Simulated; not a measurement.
## The vacancy V_O (site 2) in ZrO2 (Pca2_1) at charge +2

Aim: the structure, spin and electronic states of V_O (site 2) in ZrO2 (Pca2_1) with charge +2. The model is a cell of 96 host atoms with 1 O taken out.

Main program and level: unnamed code; plane-wave PAW DFT, PBEsol; relaxation and single points of a defect supercell at fixed charge in a uniform background.

## 1. Starting point

The cell holds 95 atoms: 32 Zr and 63 O. Cell: a = 10.514 Å, b = 11.386 Å, c = 10.141 Å, α = 90.0°, β = 90.0°, γ = 62.5°. It derives from ZrO2 (space group Pca2_1). Nearest the centre at fractional (0.269, 0.731, 0.500): Zr4 at 2.13 Å, Zr32 at 2.13 Å, Zr29 at 2.24 Å, Zr1 at 2.25 Å, O41 at 2.53 Å, O33 at 2.54 Å, O9 at 2.54 Å, O90 at 2.66 Å. The cell carries charge +2.

Known beforehand: the electronic dielectric constant, (5.41, 5.73, 5.43), and the static one, (22.67, 29.02, 27.41), from a response run on this crystal (DFPT, PBEsol) at that run's own cell.

The cell's shortest repeat is 10.1 Å.

## 2. Relaxing the atoms, PBEsol

Each atom starts 0.05 Å or so off its site in a random direction. Forces are taken at one point at (¼, ¼, ¼). The cell holds 2 electrons fewer than the neutral one, with a uniform background that keeps it neutral on the whole.

Contents of qp2.relax/input.yaml:

```yaml
crystal:
  lattice:
    - [5.25687232, 0.0, 0.0]
    - [5.25687232, 10.1001496, 0.0]
    - [0.0, 0.0, 5.07055471]
  atoms:
    - { symbol: Zr, position: [0.16486166, 0.86641349, 0.74732522] }
    - { symbol: Zr, position: [0.66486166, 0.36641349, 0.74732522] }
    - { symbol: Zr, position: [0.39768863, 0.13358651, 0.74732522] }
    - { symbol: Zr, position: [0.89768863, 0.63358651, 0.74732522] }
    - { symbol: Zr, position: [0.33513834, 0.63358651, 0.24732522] }
    - { symbol: Zr, position: [0.83513834, 0.13358651, 0.24732522] }
    - { symbol: Zr, position: [0.10231137, 0.36641349, 0.24732522] }
    - { symbol: Zr, position: [0.60231137, 0.86641349, 0.24732522] }
    - { symbol: O, position: [0.500915, 0.73094175, 0.50007719] }
    - { symbol: O, position: [1.000915, 0.23094175, 0.50007719] }
    - { symbol: O, position: [0.40211746, 0.96502243, 0.60859858] }
    - { symbol: O, position: [0.90211746, 0.46502243, 0.60859858] }
    - { symbol: O, position: [0.33216231, 0.53497757, 0.60859858] }
    - { symbol: O, position: [0.83216231, 0.03497757, 0.60859858] }
    - { symbol: O, position: [0.4627985, 0.26905825, 0.50007719] }
    - { symbol: O, position: [0.9627985, 0.76905825, 0.50007719] }
    - { symbol: O, position: [0.16783769, 0.96502243, 0.10859858] }
    - { symbol: O, position: [0.66783769, 0.46502243, 0.10859858] }
    - { symbol: O, position: [-0.000915, 0.76905825, 7.719e-05] }
    - { symbol: O, position: [0.499085, 0.26905825, 7.719e-05] }
    - { symbol: O, position: [0.09788254, 0.53497757, 0.10859858] }
    - { symbol: O, position: [0.59788254, 0.03497757, 0.10859858] }
    - { symbol: O, position: [0.0372015, 0.23094175, 7.719e-05] }
    - { symbol: O, position: [0.5372015, 0.73094175, 7.719e-05] }
  supercell: [2, 1, 2]
  defects: [{ vacancy: 47 }]
total_charge: 2
basis:
  ecutwfc: 420
  xc_grid: 2
hamiltonian:
  xc: pbesol
  pseudopotentials: { kind: paw, paw: { folder: soft_1 }, xc_functional: pbe }
kpoints:
  mp_grid: { grid: [1, 1, 1], shift: [0.25, 0.25, 0.25] }
scf:
  occupations: { method: fixed }
  max_iter: 60
output:
  forces: true
  charged_corrections:
    epsilon: [5.41, 5.73, 5.43]
    static_epsilon: [22.67, 29.02, 27.41]
relax:
  f_tol: 0.02
  max_steps: 80
  random_displacement: { amplitude: 0.05, seed: 4619 }
checkpoint:
  write: "../qp2.relax.run"
  compress: false
  write_wavefunctions: true
  write_every: 100000
```

Started as:

```sh
$ dft run input.yaml --threads 8 --pin off --max-ram 15073MiB --backend cpu --events-out ev --progress --plain --runs-dir out
```

Numbers of over 12 decimals in the logs are rounded to 6 here.

The program printed:

```text
[... repeated set-up lines and file paths are left out, and long positions are rounded to six places ...]
Engine: dft, aarch64-unknown-linux-gnu
Pseudopotentials: kind: paw
Pseudopotential: Zr, paw, valence charge 12, recommended cutoff 420 eV (normal), soft_1/Zr.paw
Pseudopotential: O, paw, valence charge 6, recommended cutoff 420 eV (normal), soft_1/O.paw
Functional definition: PBEsol
  exchange = pbesol_x
  correlation = pbesol_c
Crystal: 95 atoms, lattice volume = 1076.888 Å³
Basis set: ecut = 420 eV, 21045 PW (Γ), exchange–correlation on 144×160×144 points (8 copies of the dense FFT grid, shifted against one another)
Bands: 475, of which v1, the nominal top of the filled ones, is band 380 counted from 1 (379 counted from 0)
Symmetry: 1 space group operations
k-points: 1
Non-local potential: Zr, projectors of the file, l = 0: 3, l = 1: 2, l = 2: 2, l = 3: 1
Non-local potential: O, projectors of the file, l = 0: 2, l = 1: 2, l = 2: 1
PAW form: soft (Blöchl's): semilocal exchange-correlation on the pseudo side does not see the compensation charge
PAW frozen core: Zr, regenerated for the run's functional, and the local potential with it (the file was generated under x = pbe(κ = 0.804, μ = 0.219515), c = pbe(β = 0.066725))
PAW frozen core: O, regenerated for the run's functional, and the local potential with it (the file was generated under x = pbe(κ = 0.804, μ = 0.219515), c = pbe(β = 0.066725))
PAW one-centre angular grid: Zr, 590 points (default); XC on 64 Gauss nodes
PAW one-centre angular grid: O, 110 points (default); XC on 64 Gauss nodes
Initial density: superposition of atomic densities (chi_scale 0.1, normalization cell, long waves kept (reshape's long-wave potential 0.27 eV rms))
Initial wavefunctions: pseudopotential atomic-orbital guess
Functional: x = pbesol(κ = 0.804, μ = 0.123457), c = pbesol(β = 0.046)
SCF iter   1: F=—  HF=-167646.510835 eV  |F-HF|=—  |Δ(HF+E_count)|=         —  Δρ=5.51e-2  dr2=2.89e1  ethr=3.10e-3  ⟨swp⟩=4.0  Hψ=1445  notcnv=0  defer=93
preconditioner: auto → Resta (q_TF=auto, 2.574 Å⁻¹)  ε∞=4.2  [insulator: Δε(μ)=0.947 eV  Ē_g=16.722 eV  n_scr=320 (ndim 8)  ℏωp=29.9 eV  f_vac=0.000  ε∞_Penn≈4.2]
SCF iter   2: F=—  HF=-167643.606210 eV  |F-HF|=—  |Δ(HF+E_count)|=    2.90e0  Δρ=3.22e-2  dr2=8.79e0  ethr=3.10e-3  ⟨swp⟩=3.0  Hψ=760  notcnv=0  defer=93
SCF iter   3: F=—  HF=-167643.119881 eV  |F-HF|=—  |Δ(HF+E_count)|=   4.86e-1  Δρ=1.58e-2  dr2=2.80e0  ethr=1.16e-3  ⟨swp⟩=3.0  Hψ=737  notcnv=0  defer=93
SCF iter   4: F=—  HF=-167642.603522 eV  |F-HF|=—  |Δ(HF+E_count)|=   5.16e-1  Δρ=3.27e-3  dr2=8.75e-2  ethr=3.69e-4  ⟨swp⟩=2.0  Hψ=638  notcnv=0  defer=93
SCF iter   5: F=—  HF=-167642.651977 eV  |F-HF|=—  |Δ(HF+E_count)|=   4.85e-2  Δρ=1.98e-3  dr2=3.86e-2  ethr=1.15e-5  ⟨swp⟩=3.0  Hψ=728  notcnv=0  defer=93
SCF iter   6: F=—  HF=-167642.647265 eV  |F-HF|=—  |Δ(HF+E_count)|=   4.71e-3  Δρ=5.19e-4  dr2=2.51e-3  ethr=5.08e-6  ⟨swp⟩=2.0  Hψ=630  notcnv=0  defer=93
SCF iter   7: F=—  HF=-167642.649924 eV  |F-HF|=—  |Δ(HF+E_count)|=   2.66e-3  Δρ=1.78e-4  dr2=4.22e-4  ethr=3.31e-7  ⟨swp⟩=2.0  Hψ=608  notcnv=0  defer=93
SCF iter   8: F=—  HF=-167642.650069 eV  |F-HF|=—  |Δ(HF+E_count)|=   1.45e-4  Δρ=9.55e-5  dr2=8.36e-5  ethr=5.55e-8  ⟨swp⟩=2.0  Hψ=732  notcnv=0  defer=93
SCF iter   9: F=-167642.650064 eV  HF=-167642.650065 eV  |F-HF|=1.85e-6  |Δ(HF+E_count)|=   3.27e-6  Δρ=3.23e-5  dr2=9.58e-6  ethr=1.32e-9  ⟨swp⟩=2.0  Hψ=1493  notcnv=0
SCF 1 converged in 9 iterations: F = -167642.650064 eV  dr2 = 9.58e-6
  greatest PAW one-centre occupation: 0.996 electrons in one spin orbital (limit 2), on the Zr atom at site 24 (counted from 0), in its partial waves of l = 0
relax step   1: F+E_penalty+E_count = -167642.65006363 eV  Δ(F+E_penalty+E_count) = +0.000e0 eV  max|allowed force component| = 3.449e0 eV/Å  Δτ_max = 0.0000 Å  (9 SCF iters, dr2 threshold 1.00e-5 eV, accepted)
[... the SCF cycles and remarks between the steps are left out from here to the last step ...]
relax step   2: F+E_penalty+E_count = -167646.58064009 eV  Δ(F+E_penalty+E_count) = -3.931e0 eV  max|allowed force component| = 7.754e-1 eV/Å  Δτ_max = 0.1948 Å  (7 SCF iters, dr2 threshold 1.00e-4 eV, accepted)
relax step   3: F+E_penalty+E_count = -167647.24848736 eV  Δ(F+E_penalty+E_count) = -6.678e-1 eV  max|allowed force component| = 2.323e-1 eV/Å  Δτ_max = 0.2000 Å  (7 SCF iters, dr2 threshold 3.76e-5 eV, accepted)
relax step   4: F+E_penalty+E_count = -167647.31018978 eV  Δ(F+E_penalty+E_count) = -6.170e-2 eV  max|allowed force component| = 1.767e-1 eV/Å  Δτ_max = 0.2000 Å  (7 SCF iters, dr2 threshold 3.37e-6 eV, accepted)
relax step   5: F+E_penalty+E_count = -167647.31712824 eV  Δ(F+E_penalty+E_count) = -6.938e-3 eV  max|allowed force component| = 7.006e-2 eV/Å  Δτ_max = 0.0219 Å  (6 SCF iters, dr2 threshold 2.80e-6 eV, accepted)
relax step   6: F+E_penalty+E_count = -167647.31788806 eV  Δ(F+E_penalty+E_count) = -7.598e-4 eV  max|allowed force component| = 6.183e-3 eV/Å  Δτ_max = 0.0074 Å  (5 SCF iters, dr2 threshold 7.72e-7 eV, accepted)
iter 1 solved again at ethr=2.16e-11 eV; its pass at ethr=3.10e-3 eV (dr2=1.64e-7 eV) is discarded
SCF iter   1: F=—  HF=-167647.318138 eV  |F-HF|=—  |Δ(HF+E_count)|=         —  Δρ=4.07e-6  dr2=1.64e-7  ethr=2.16e-11  ⟨swp⟩=1.0  Hψ=1155  notcnv=0  defer=91
SCF iter   2: F=—  HF=-167647.317888 eV  |F-HF|=—  |Δ(HF+E_count)|=   2.50e-4  Δρ=2.14e-6  dr2=5.16e-8  ethr=1.32e-11  ⟨swp⟩=2.0  Hψ=1591  notcnv=0
SCF iter   3: F=-167647.317888 eV  HF=-167647.317888 eV  |F-HF|=4.71e-9  |Δ(HF+E_count)|=   1.04e-8  Δρ=1.23e-6  dr2=1.95e-8  ethr=6.79e-12  ⟨swp⟩=2.0  Hψ=1062  notcnv=0
SCF 7 converged in 3 iterations: F = -167647.317888 eV  dr2 = 1.95e-8
relax step   7: F+E_penalty+E_count = -167647.31788811 eV  Δ(F+E_penalty+E_count) = -5.122e-8 eV  max|allowed force component| = 6.158e-3 eV/Å  Δτ_max = 0.0000 Å  (3 SCF iters, accepted)
NSCF: frozen V_eff on 1 k-points
the band table was solved once a step of the walk had ended and its energy, with any forces and stress, was formed, with the checks that follow a solve (1924 applications of the Hamiltonian). They found nothing against the state; [...]
SCF converged after 3 iterations
Free energy (F): -167647.317888 eV
Harris-Foulkes:  -167647.317888 eV  (|F-HF|=4.71e-9)
Internal energy: -167647.317888 eV  (E = F + TS)
E sigma→0 (E₀):  -167647.317888 eV
Fermi energy:    10.958378 eV
--- Per-component energies (eV) ---
  E_band       = -2511.005453
  E_kinetic    = 20748.139329
  E_local      = -37182.346974  (includes V_loc(G=0)·N_el)
  E_nonlocal   = 5661.661463
  E_hartree    = 12807.447717
  E_xc         = -9411.250139
  E_vxc        = -11604.718465  (∫ρ·V_xc dr)
  E_paw        = -102977.079492  (= ΣΔE_a)
  E_vpaw       = -5748.681313  (= ΣTr[D̂ρ^β])
  E_aug_tail   = 0.048062  (compensation charges beyond the density's cutoff)
  E_ewald      = -57301.464065
  E_core_change = 7.526210  (= ΣΔE_core)
  E_smearing   = -0.000000  (= −TS)
  E_closure    = -0.000000  (closes the sum)
  E_deformation_potential = 42.166351  (in the stress; not in F)
  Σ components = -167647.317888   (vs F -167647.317888, Δ=0.00e0)
--- Forces (eV/Å), atoms counted from 1 ---
  atom   1  Zr     0.00198249     0.00193228    -0.00038662
  atom   2  Zr    -0.00061983     0.00139198    -0.00116365
  [... 1 atom left out ...]
  atom   4  Zr     0.00111273    -0.00332863     0.00075777
  [... 4 atoms left out ...]
  atom   9  O     -0.00219698     0.00203173     0.00060407
  [... 19 atoms left out ...]
  atom  29  Zr    -0.00183412    -0.00498432    -0.00042933
  [... 2 atoms left out ...]
  atom  32  Zr     0.00274483    -0.00111273    -0.00249006
  atom  33  O     -0.00202000     0.00084410     0.00181300
  [... 7 atoms left out ...]
  atom  41  O     -0.00108389    -0.00088208    -0.00298069
  [... 1 atom left out ...]
  atom  43  O      0.00003496     0.00085315     0.00091701
  [... 46 atoms left out ...]
  atom  90  O      0.00095460     0.00107515     0.00122488
  [... 1 atom left out ...]
  atom  92  O     -0.00055624     0.00013301    -0.00170924
  [... 3 atoms left out ...]
  max |Σ_I F_I| component: 8.70e-5 eV/Å
--- Charged-cell corrections in eV (Makov–Payne, q = +2.000 e, ε = [22.670, 29.020, 27.410]) ---
  F (periodic)     = -167647.317888  (uncorrected; the corrections below are reported, never added to it)
  E_corr1          = +0.306279  (monopole, q²α_M/2ε̄L, of the cell on which ε is isotropic)
  F Makov-Payne    = -167647.011609  (F + E_corr1; no measured alignment; for a localised charge, not one spread in a band: unchecked)
  no potential alignment in this run, which stands beside a crystal: run the host's input off dft write-host-input, and read the two finished runs by dft place-levels (neither reads a slab, a wire or a sheet, whose cell leaves a vacuum)
--- Band table (eV) ---
  k-point 0: bands = ["-36.4826", "-36.3858", "-36.3813", "-36.3638", [... 467 left out ...] "17.8482", "17.8644", "17.8971", "17.9483"]
--- Relaxed structure (7 steps of the walk, 7 accepted, 0 SCFs on fresh bases) ---
  F+E_penalty+E_count = -167647.31788811 eV   max|allowed force component| = 6.158e-3 eV/Å
  atoms:
    - { symbol: Zr, position: [0.069919, 0.879216, 0.374607] }
    - { symbol: Zr, position: [0.332026, 0.369002, 0.371830] }
    [... 1 atom left out ...]
    - { symbol: Zr, position: [0.464362, 0.625302, 0.368844] }
    [... 4 atoms left out ...]
    - { symbol: O, position: [0.250623, 0.729919, 0.275723] }
    [... 19 atoms left out ...]
    - { symbol: Zr, position: [0.164867, 0.622146, 0.638888] }
    [... 2 atoms left out ...]
    - { symbol: Zr, position: [0.309729, 0.893575, 0.653381] }
    - { symbol: O, position: [0.251413, 0.735717, 0.735129] }
    [... 7 atoms left out ...]
    - { symbol: O, position: [0.106178, 0.950091, 0.554743] }
    [... 1 atom left out ...]
    - { symbol: O, position: [0.020585, 0.758399, 0.503607] }
    [... 46 atoms left out ...]
    - { symbol: O, position: [0.488901, 0.770597, 0.503008] }
    [... 1 atom left out ...]
    - { symbol: O, position: [0.550702, 0.534020, 0.548584] }
    [... 3 atoms left out ...]
```

Wall time 100 s (8 threads of Arm Neoverse V2, shared host); peak memory 3 GiB; 13 min of CPU time.

Step by step:

| step | energy less that of the first step (eV) | largest force component (eV/Å) |
| --- | --- | --- |
| 1 | 0.0000 | 3.4488 |
| 2 | -3.9306 | 0.7754 |
| 3 | -4.5984 | 0.2323 |
| 4 | -4.6601 | 0.1767 |
| 5 | -4.6671 | 0.0701 |
| 6 | -4.6678 | 0.0062 |
| 7 | -4.6678 | 0.0062 |

The atoms that moved most (Å, from the sites as typed, ahead of the random displacement, the mean shift of all atoms taken out):

| atom | dx | dy | dz | length |
| --- | --- | --- | --- | --- |
| Zr32 | 0.233 | 0.278 | 0.299 | 0.470 |
| O38 | -0.206 | -0.182 | -0.237 | 0.363 |
| O9 | -0.004 | -0.007 | 0.258 | 0.258 |
| O41 | 0.155 | -0.147 | 0.002 | 0.214 |
| Zr29 | -0.089 | -0.112 | 0.152 | 0.209 |
| O42 | 0.080 | 0.154 | -0.102 | 0.201 |
| O43 | 0.165 | -0.104 | 0.034 | 0.198 |
| O93 | 0.107 | -0.120 | -0.114 | 0.197 |

The largest force component ends at 0.0062 eV/Å, within the tolerance of 0.02 eV/Å. The energy fell by 4.67 eV, counted from the randomly displaced start.

Neighbours of the ideal centre at the end:

| atom | distance (Å) |
| --- | --- |
| Zr4 | 2.273 |
| O9 | 2.283 |
| O41 | 2.349 |
| Zr1 | 2.361 |
| O33 | 2.390 |
| Zr29 | 2.440 |
| O43 | 2.479 |
| O90 | 2.556 |
| Zr32 | 2.603 |

(Part 1 of 2 ends here.)

[Logs are printed without paths, hosts, clocks, repeated set-up lines and the standing remarks that a program may print on its own settings, such as how far it seeks lower states.]

[Hosts, paths, dates, database ids (printed as entryN), source tags and the programs' standing remarks are cut or masked in the printed files.]

[A defect's name tells the site on which it was built; relaxed atoms can leave that site.]

[For some hosts the program warned that the k-mesh of the response run may be too coarse for force constants and the static dielectric constant; such warnings are not shown here.]
